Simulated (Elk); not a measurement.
## CrAgO2: a list in the functional

One start of CrAgO2 is run at each set of the functional.

Program: Elk 11.2.3 (patched build). Level of theory: several functionals; all-electron APW+lo, Dirac cores, scalar-relativistic bands. Results are calculated unless marked as measured.

**1. Set-up**

It takes space group R-3m (No. 166, trigonal). Conventional cell: a = 2.985 Å, b = 2.985 Å, c = 18.510 Å, α = 90.00°, β = 90.00°, γ = 120.00°. Nearest to Cr lie 6 O at 2.00 Å. Ag has 2 O at 2.07 Å nearest. Nearest to O lie 3 Cr at 2.00 Å and 1 Ag at 2.07 Å. Farther neighbours and most contacts between anions are not listed.

**2. Set 1 (LDA (Perdew-Wang)), start ferro +**

Each set takes another functional on the same cell and mesh.

Moments are seeded by fields in the spheres (the last three columns under atoms), set against the wanted direction and reduced each loop.

elk.in

```
tasks
  0

xctype
  3

rgkmax
  7.0

nempty
  12

swidth
  0.005

reducebf
  0.6

epsengy
  1e-05

maxscl
  100

lmaxi
  2

spinpol
  .true.

sppath
  './'

avec
  2.82041624100 1.62836807604 11.65961018894
  -2.82041624100 1.62836807604 11.65961018894
  0.00000000000 -3.25673615188 11.65961018894

atoms
  3
  'Cr.in'
  1
  0.5000000000 0.5000000000 0.5000000000   0.000000 0.000000 -0.225000
  'Ag.in'
  1
  0.0000000000 0.0000000000 0.0000000000   0.000000 0.000000 0.000000
  'O.in'
  2
  0.1119000000 0.1119000000 0.1119000000   0.000000 0.000000 0.000000
  0.8881000000 0.8881000000 0.8881000000   0.000000 0.000000 0.000000

ngridk
  8 8 8
```

Run with:

```sh
$ OMP_NUM_THREADS=2 elk
```

The runs that follow: set 2 (PBE), start ferro +; set 3 (PBEsol), start ferro +; set 4 (revPBE), start ferro +; set 5 (Wu-Cohen GGA), start ferro +; set 6 (AM05), start ferro +; side by side. Settings of the main run: 8×8×8 k-mesh, tasks 0, collinear spin, RK_max 7, nempty 12, swidth 0.005 Ha, reducebf 0.6, epsengy 1.00e-5 Ha, maxscl 100, lmaxi 2, spinpol on, smearing width 0.136057 eV, mesh matched on, starting moments 3 0 0 0 μB.

**Question.** What will these runs give for the range of the moment in the table, first start?

The site moments add up to 2.75 μB, near the cell's 2.97 μB; the rest lies between the atoms. For the first start the functionals give moments from 2.72 to 2.76 μB, so the functional hardly matters here; all use the same cell, so differences in their own lattice constants don't enter. Only the parallel start was run, so no other order was compared.

| Item | Value |
| --- | --- |
| range of the moment in the table, first start | 2.72 to 2.76 μB |

With a GGA and lmaxo under 10 this build's totals carry angular errors that reach some ten meV an atom in oxides, so smaller differences are in doubt.

Wall times in the study that this comes from, which may hold more runs than are used here (Elk, CrAgO2, 4 atoms, k-mesh 8×8×8), all on 2 threads of Arm Neoverse V2, shared host:

| level | wall time |
| --- | --- |
| LDA, LAPW, spin-polarised | 3.9 min |
| PBE, LAPW, spin-polarised | 7.4 min |
| PBEsol, LAPW, spin-polarised | 7.2 min |
| revPBE, LAPW, spin-polarised | 8 min |
| Wu-Cohen, LAPW, spin-polarised | 9 min |
| AM05, LAPW, spin-polarised | 8.6 min |

[Logs and program files are shortened in this print: banners, set-up blocks, solver, clock and traceback lines can be left out without a mark of their own.]

[Logs are printed without paths, hosts, clocks, repeated set-up lines and the standing remarks that a program may print on its own settings, such as how far it seeks lower states.]

[Hosts, paths, dates, database ids (printed as entryN), source tags and the programs' standing remarks are cut or masked in the printed files.]

[Where a cell is said to come from a database of computed structures, the database is the Materials Project.]
